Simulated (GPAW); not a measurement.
# Zn2CdN2: optical spectrum from first principles

Aim: the dielectric function of Zn2CdN2, and the optical constants that follow from it.

Method: DFT, LDA, plane-wave PAW (GPAW data sets), scalar-relativistic, RPA, optical limit, in GPAW 26.7.0.

### 1. Set-up

Symmetry: P-3m1, No. 164, trigonal system. The conventional cell has a = 3.468 Å, b = 3.468 Å, c = 6.111 Å, α = 90.00°, β = 90.00°, γ = 120.00°. Nearest to Cd lie 6 N at 2.58 Å. Nearest to Zn lie 4 N at 2.07 to 2.33 Å. N has 4 Zn at 2.07 to 2.33 Å and 3 Cd at 2.58 Å nearest. Farther neighbours and most contacts between anions are not listed.

Structure file:

```cif
data_structure
_symmetry_space_group_name_H-M 'P-3m1'
_symmetry_Int_Tables_number 164
_cell_length_a 3.4685
_cell_length_b 3.4685
_cell_length_c 6.1113
_cell_angle_alpha 90.000
_cell_angle_beta 90.000
_cell_angle_gamma 120.000
_cell_volume 63.67
loop_
_atom_site_label
_atom_site_type_symbol
_atom_site_symmetry_multiplicity
_atom_site_Wyckoff_symbol
_atom_site_fract_x
_atom_site_fract_y
_atom_site_fract_z
_atom_site_occupancy
Cd1 Cd 1 b 0.00000 0.00000 0.50000 1
Zn1 Zn 2 d 0.33333 0.66667 0.85187 1
N1 N 2 d 0.33333 0.66667 0.23394 1
```

### 2. Ground state

The self-consistent density comes first; it also tells whether there is a gap, which decides the occupations and the need for a Drude term.

This step: DFT, LDA, plane-wave PAW (GPAW data sets), scalar-relativistic, ground state (GPAW 26.7.0).

Contents of gs.py:

```python
from ase import Atoms
from ase.dft.bandgap import bandgap
from gpaw import GPAW, PW, FermiDirac

atoms = Atoms(['Cd', 'Zn', 'Zn', 'N', 'N'],
              cell=[[3.46846907, 0.00000000, 0.00000000],
                    [-1.73423454, 3.00378233, 0.00000000],
                    [0.00000000, 0.00000000, 6.11130102]],
              scaled_positions=[[0.00000000, 0.00000000, 0.50000000],
                                [0.33333333, 0.66666667, 0.85187000],
                                [0.66666667, 0.33333333, 0.14813000],
                                [0.33333333, 0.66666667, 0.23393700],
                                [0.66666667, 0.33333333, 0.76606300]],
              pbc=[True, True, True])
atoms.calc = GPAW(mode=PW(500), xc='LDA', kpts={'size': (7, 7, 4), 'gamma': True},
                  occupations=FermiDirac(0.05), maxiter=150, txt='gs.txt')
print('energy (eV)', atoms.get_potential_energy())
print('Fermi level (eV)', atoms.calc.get_fermi_level())
print('valence electrons', atoms.calc.get_number_of_electrons())
print('gap (eV)', bandgap(atoms.calc, output=None)[0])
print('direct gap (eV)', bandgap(atoms.calc, direct=True, output=None)[0])
atoms.calc.write('gs.gpw')
```

The run is started by

```sh
OMP_NUM_THREADS=1 python gs.py
```

Numbers of over 12 decimals in the logs are rounded to 6 here.

Log:

```text
__  _  _
 | _ |_)|_||  |
 |__||  | ||/\| - 26.7.0

Versions:
  Python: 3.12.14
  ASE:    3.29.0
  Numpy:  2.5.5
  Scipy:  1.18.1
  Libxc:  7.0.0

Input parameters:
  mode=PW(ecut=500.0),
  kpts=MonkhorstPack(size=(7, 7, 4), gamma=True),
  maxiter=150,
  occupations=Occupations(name='fermi-dirac', width=0.05, fixmagmom=False),
  xc=XC(name='LDA')

Diagonalizing LCAO Hamiltonian
Converting LCAO to pw mode

         Zn
            N

       CdN

            Zn

Atoms  # Å, Bohr magnetons
|   | symbol |         x |        y |        z |    initial magnetic moments |
| 0 |     Cd |  0.000000 | 0.000000 | 3.055651 | ( 0.0000,  0.0000,  0.0000) |
| 1 |     Zn | -0.000000 | 2.002522 | 5.206034 | ( 0.0000,  0.0000,  0.0000) |
| 2 |     Zn |  1.734235 | 1.001261 | 0.905267 | ( 0.0000,  0.0000,  0.0000) |
| 3 |      N | -0.000000 | 2.002522 | 1.429659 | ( 0.0000,  0.0000,  0.0000) |
| 4 |      N |  1.734235 | 1.001261 | 4.681642 | ( 0.0000,  0.0000,  0.0000) |

Unit cell  # Å
| periodic |         x |        y |        z |  lengths |     angles |
|      yes |  3.468469 | 0.000000 | 0.000000 | 3.468469 |  90.000000 |
|      yes | -1.734235 | 3.003782 | 0.000000 | 3.468469 |  90.000000 |
|      yes |  0.000000 | 0.000000 | 6.111301 | 6.111301 | 120.000000 |

Number of symmetries: 4
Symmetry operations  # r_c * U_cc + t_c -> r_c
|   | kind |            matrix            |
| 0 |  σ   |  1, 1, 0,  0,-1, 0,  0, 0, 1 |
| 1 |  E   |  1, 0, 0,  0, 1, 0,  0, 0, 1 |
| 2 |  i   | -1, 0, 0,  0,-1, 0,  0, 0,-1 |
| 3 |  C2  | -1,-1, 0,  0, 1, 0,  0, 0,-1 |

BZ-sampling:
  Number of BZ points: 196
  Number of IBZ points: 60

  Monkhorst-Pack size: [7, 7, 4]
  Monkhorst-Pack shift: [0.0, 0.0, 0.125]

K-points  # in reciprocal-cell coordinates
|     |                                coordinates |     weight |
|   0 | (  0.00000000,   0.00000000,   0.00000000) | 0.00510204 |
|   1 | (  0.00000000,   0.00000000,   0.25000000) | 0.01020408 |
|   2 | (  0.00000000,   0.00000000,   0.50000000) | 0.00510204 |
|   3 | (  0.14285714,  -0.28571429,   0.00000000) | 0.01020408 |
|   4 | (  0.14285714,  -0.28571429,   0.25000000) | 0.02040816 |
|   5 | (  0.14285714,  -0.28571429,   0.50000000) | 0.01020408 |
|   6 | (  0.14285714,  -0.14285714,  -0.25000000) | 0.02040816 |
|   7 | (  0.14285714,  -0.14285714,   0.00000000) | 0.02040816 |
|   8 | (  0.14285714,  -0.14285714,   0.25000000) | 0.02040816 |
|   9 | (  0.14285714,  -0.14285714,   0.50000000) | 0.02040816 |
| ... |                                            |            |
|  59 | (  0.42857143,   0.42857143,   0.50000000) | 0.02040816 |

Plane wave coefficients: 1642
Cutoff: 500.0 eV

Spin-components: 1 (collinear spins)
Bands:           32
Projectors:      28
Spin-degeneracy: 2
Datatype:        complex128

Parallelization:
  kpt:    1
  domain: 1
  band:   1

Density:
  Valence electrons: 46.0
  Components: 1
  Grid points: [18 18 32]
  Charge: 0.0  # |e|

Potential:
  Grid points: [18 18 32]

species:
  Cd:
    name:    Cadmium
    id:
    Z:       48.0
    valence: 12
    core:    36
    charge:  0.0  # [|e|]
    compensation charges:
      type: gauss
      rc: 0.38  # [Å]
      lmax: 2
    cutoffs:
      filter: 2.12  # [Å]
      core: 2.62  # [Å]
    projectors
    | kind |    occ | energy [eV] | rcut [Å] |
    |   5s |  2.000 |      -5.950 |    1.191 |
    |   5p |  0.000 |      -1.328 |    1.228 |
    |   4d | 10.000 |     -11.904 |    1.164 |
    |    s |        |      21.261 |    1.191 |
    |    p |        |      25.883 |    1.228 |
    |    d |        |      15.307 |    1.164 |

    Using partial waves for Cd as LCAO basis

  Zn:
    name:    Zinc
    id:
    Z:       30.0
    valence: 12
    core:    18
    charge:  0.0  # [|e|]
    compensation charges:
      type: gauss
      rc: 0.37  # [Å]
      lmax: 2
    cutoffs:
      filter: 2.14  # [Å]
      core: 2.28  # [Å]
    projectors
    | kind |    occ | energy [eV] | rcut [Å] |
    |   4s |  2.000 |      -6.218 |    1.286 |
    |   4p |  0.000 |      -1.230 |    1.270 |
    |   3d | 10.000 |     -10.426 |    1.180 |
    |    s |        |      20.994 |    1.286 |
    |    p |        |      25.981 |    1.270 |
    |    d |        |      16.786 |    1.180 |

    Using partial waves for Zn as LCAO basis

  N:
    name:    Nitrogen
    id:
    Z:       7.0
    valence: 5
    core:    2
    charge:  0.0  # [|e|]
    compensation charges:
      type: gauss
      rc: 0.18  # [Å]
      lmax: 2
    cutoffs:
      filter: 1.11  # [Å]
      core: 0.96  # [Å]
    projectors
    | kind |    occ | energy [eV] | rcut [Å] |
    |   2s |  2.000 |     -18.420 |    0.603 |
    |   2p |  3.000 |      -7.237 |    0.529 |
    |    s |        |       8.791 |    0.603 |
    |    p |        |      19.974 |    0.529 |
    |    d |        |       0.000 |    0.577 |

    Using partial waves for N as LCAO basis

Reference energy: -252553.518947  # eV

eigensolver:
  PPCG
  Converge bands: occupied
  niter=2

density mixing:
  MSR1-Mixer
  Pratt-step length: 0.05
  Maximum mixing coefficient: 0.75
  Old densities: 10
  SVD Regularization: 0.005
  Good broyden scale: 1.0
  Trust region scale: 1.0
  Backstep threshold: 4.0
  History deletion threshold: 6.0
  Fourier metric: weight=20.0, sigma=0.015

occupation numbers:
  Fermi-Dirac:
    width: 0.0500  # eV

poisson solver:
  ecut: 4000.0  # eV

xc functional:
  name: None

convergence criteria:
- Maximum [total energy] change in last 3 cyles: 0.0005 eV / valence electron
- Maximum integral of absolute [dens]ity change: 0.0001 electrons / valence electron
- Maximum integral of absolute [eigenst]ate change: 4e-08 eV^2 / valence electron
maximum number of iterations: 150

SCF iterations
|iter     |      energy | eigst |  dens |
|iter:   1||  -24.991340 | +0.18 |       |
|iter:   2||  -23.925637 | -1.52 | -1.01 |
|iter:   3||  -21.583942 | -1.00 | -1.08 |
|iter:   4||  -21.532649 | -2.53 | -1.62 |
|iter:   5||  -21.514356 | -3.26 | -1.87 |
|iter:   6||  -21.513263c| -3.82 | -2.74 |
|iter:   7||  -21.513306c| -5.24 | -3.23 |
|iter:   8||  -21.513319c| -5.66 | -3.59 |
|iter:   9||  -21.513319c| -6.88 | -4.17c|
|iter:  10||  -21.513319c| -7.46c| -4.86c|

Converged in 10 steps
SCF loop duration: 44.200 s (4.420 s/step)
Energy contributions relative to reference atoms: (reference = -252553.518947)

Energy contributions:
  Kinetic:          18.750022
  Coulomb:         -12.107904
  Zero:             -0.200591
  External:          0.000000
  Xc:              -27.954134
  Entropy:          -0.001424
  Spinorbit:         0.000000
  ----------------------------
  Free energy:     -21.514031
  Extrapolated:    -21.513319

dipole moment: (-5.702629, -9.877244, -0.000014)  # |e|*Ang

Fermi level: 6.476
Eigenvalues  # (at kpt = [0.000, 0.000, 0.000])
| band index |      eig [eV] | occ [0-2] |
|          0 |        -8.374 |     2.000 |
|        ... |               |           |
|         16 |         0.536 |     2.000 |
|         17 |         0.632 |     2.000 |
|         18 |         5.164 |     2.000 |
|         19 |         5.787 |     2.000 |
|         20 |         5.982 |     2.000 |
|         21 |         5.982 |     2.000 |
|         22 |         6.200 |     1.992 |
|         23 |         6.200 |     1.992 |
|         24 |         8.498 |     0.000 |
|         25 |        11.939 |     0.000 |
|         26 |        14.721 |     0.000 |
|         27 |        14.721 |     0.000 |
|         28 |        15.284 |     0.000 |
|         29 |        16.175 |     0.000 |
|         30 |        16.175 |     0.000 |
|         31 |        17.120 |     0.000 |

No gap
No difference between direct/indirect transitions

--- standard output ---
energy (eV) -21.513319
Fermi level (eV) 6.475978
valence electrons 46.0
gap (eV) 0.0
direct gap (eV) 0.0
```

Elapsed: 49 s, on 1 thread of Arm Neoverse V2, shared host; peak memory 0.22 GiB.

Read-outs, printed or worked out from the files:

| Quantity | Value |
| --- | --- |
| energy | -21.51 eV |
| Fermi energy | 6.476 eV |
| electrons | 46 |

There are states at the Fermi level within the smearing, so the occupations stay smeared and the carriers get a Drude term.

### 3. Bands for the response

The response needs many more empty bands than the density does.

This step: DFT, LDA, plane-wave PAW (GPAW data sets), scalar-relativistic, bands at fixed density (GPAW 26.7.0).

Contents of nscf.py:

```python
from ase.dft.bandgap import bandgap
from gpaw import GPAW, FermiDirac

calc = GPAW('gs.gpw').fixed_density(kpts={'size': (12, 12, 6), 'gamma': True}, nbands=52, convergence={'bands': 46},
                                    occupations=FermiDirac(0.05), txt='nscf.txt')
print('gap (eV)', bandgap(calc, output=None)[0])
print('direct gap (eV)', bandgap(calc, direct=True, output=None)[0])
print('top band over the Fermi level (eV)', min(calc.get_eigenvalues(kpt=k)[45] for k in range(len(calc.get_ibz_k_points()))) - calc.get_fermi_level())
calc.write('full.gpw', mode='all')
```

The run is started by

```sh
OMP_NUM_THREADS=1 python nscf.py
```

Log:

```text
Diagonalizing LCAO Hamiltonian
Converting LCAO to pw mode
convergence criteria:
- Maximum integral of absolute [eigenst]ate change: 4e-08 eV^2 / valence electron
maximum number of iterations: 150

SCF iterations
|iter     |      energy | eigst |  dens |
|iter:   1||             | +2.71 |       |
|iter:   2||             | +1.99 |       |
|iter:   3||             | +1.50 |       |
|iter:   4||             | +0.68 |       |
|iter:   5||             | +0.14 |       |
|iter:   6||             | -0.61 |       |
|iter:   7||             | -1.13 |       |
|iter:   8||             | -1.78 |       |
|iter:   9||             | -2.30 |       |
|iter:  10||             | -2.92 |       |
|iter:  11||             | -3.46 |       |
|iter:  12||             | -4.07 |       |
|iter:  13||             | -4.63 |       |
|iter:  14||             | -5.23 |       |
|iter:  15||             | -5.77 |       |
|iter:  16||             | -6.35 |       |
|iter:  17||             | -6.91 |       |
|iter:  18||             | -7.48c|       |
SCF steps: 18
  __  _  _
 | _ |_)|_||  |
 |__||  | ||/\| - 26.7.0

Versions:
  Python: 3.12.14
  ASE:    3.29.0
  Numpy:  2.5.5
  Scipy:  1.18.1
  Libxc:  7.0.0

Input parameters:
  mode=PW(ecut=500.0),
  convergence={'bands': 46},
  gpts=array([18, 18, 32]),
  kpts=MonkhorstPack(size=(12, 12, 6), gamma=True),
  maxiter=150,
  nbands=52,
  occupations=Occupations(name='fermi-dirac', width=0.05, fixmagmom=False),
  parallel={},
  xc=XC(name='LDA')

--- standard output ---
gap (eV) 0.0
direct gap (eV) 0.0
top band over the Fermi level (eV) 21.687345
```

The job ended after 8.7 min (1 thread; peak memory 0.61 GiB).

[end of part 1 of 2]

[Machine, clock and banner lines and Python warnings are left out of the logs.]

[Logs are printed without paths, hosts, clocks, repeated set-up lines and the standing remarks that a program may print on its own settings, such as how far it seeks lower states.]

[Hosts, paths, dates, database ids (printed as entryN), source tags and the programs' standing remarks are cut or masked in the printed files.]
